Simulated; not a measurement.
## Magnetic state of Cu3Ni from several starts: cost of one run

PBEsol; plane-wave spin-polarised DFT, collinear, PAW, self-consistent single point; PAW set soft_1. The cell holds 8 atoms.

This order needs a doubled cell of 8 atoms.

input.yaml

```yaml
crystal:
  lattice:
    - [2.6323102, -4.12072152, 0.0]
    - [2.6323102, 0.0, 0.0]
    - [0.0, 0.0, 8.24586025]
  atoms:
    - { symbol: Cu, position: [0.0, 0.5, 0.75330878] }
    - { symbol: Cu, position: [0.5, 0.5, 0.75330878] }
    - { symbol: Cu, position: [0.0, 0.0, 0.5] }
    - { symbol: Cu, position: [0.5, 0.0, 0.5] }
    - { symbol: Cu, position: [0.0, 0.5, 0.24669122] }
    - { symbol: Cu, position: [0.5, 0.5, 0.24669122] }
    - { symbol: Ni, position: [0.0, 0.0, 0.0], spin: 1.0 }
    - { symbol: Ni, position: [0.5, 0.0, 0.0], spin: -1.0 }
magnetization:
  spin_polarized: true
kpoints:
  mp_grid: { grid: [9, 18, 6] }
hamiltonian:
  xc: pbesol
  pseudopotentials: { kind: paw, paw: { folder: soft_1 }, xc_functional: pbe }
scf:
  occupations: { method: fermi_dirac, width: 0.1 }
  lower_state_search: "off"
checkpoint:
  write: ground.run
  compress: false
  write_wavefunctions: false
  write_every: 100000
```

On the command line:

```console
$ dft run input.yaml --threads 4 --pin off --max-ram 8192MiB --backend cpu --events-out ev --progress --plain --runs-dir out
```

The cutoff in use is 420 eV. For reference, a run of the same kind (4 atoms, 364 k-points, 46 bands, 881 plane waves and two spins; 26 SCF cycles) took 57 s and 1.1 GiB on the same hardware.

**Question.** How long does this run take on 4 threads of Arm Neoverse V1, shared host, and how much memory does it need?

A cutoff of 420 eV is a sphere of radius 10.5 Å⁻¹, so a cell of 89 Å³ holds about V·G³/6π² = 1,748 plane waves. Symmetry cuts the 9×18×6 mesh from 972 to 200 points. The run has 200 k-points, 92 bands, 1,763 plane waves and two spins. Taking the work of a cycle as k-points × spins × bands × plane waves, that is 2.2 times the reference, or 2.1 min at the reference's 26 cycles. The run needed 23 SCF cycles, which makes it about 1.8 min. One copy of the wavefunctions takes 0.97 GiB at 16 bytes a coefficient, against 0.44 GiB in the reference; grids, projectors and work arrays come on top. Measured: about 53 s, with a peak of 1.8 GiB. The run was quicker than this simple count says.

[Logs and program files are shortened in this print: banners, set-up blocks, solver, clock and traceback lines can be left out without a mark of their own.]

[Logs are printed without paths, hosts, clocks, repeated set-up lines and the standing remarks that a program may print on its own settings, such as how far it seeks lower states.]

[Hosts, paths, dates, database ids (printed as entryN), source tags and the programs' standing remarks are cut or masked in the printed files.]

[Where a cell is said to come from a database of computed structures, the database is the Materials Project.]
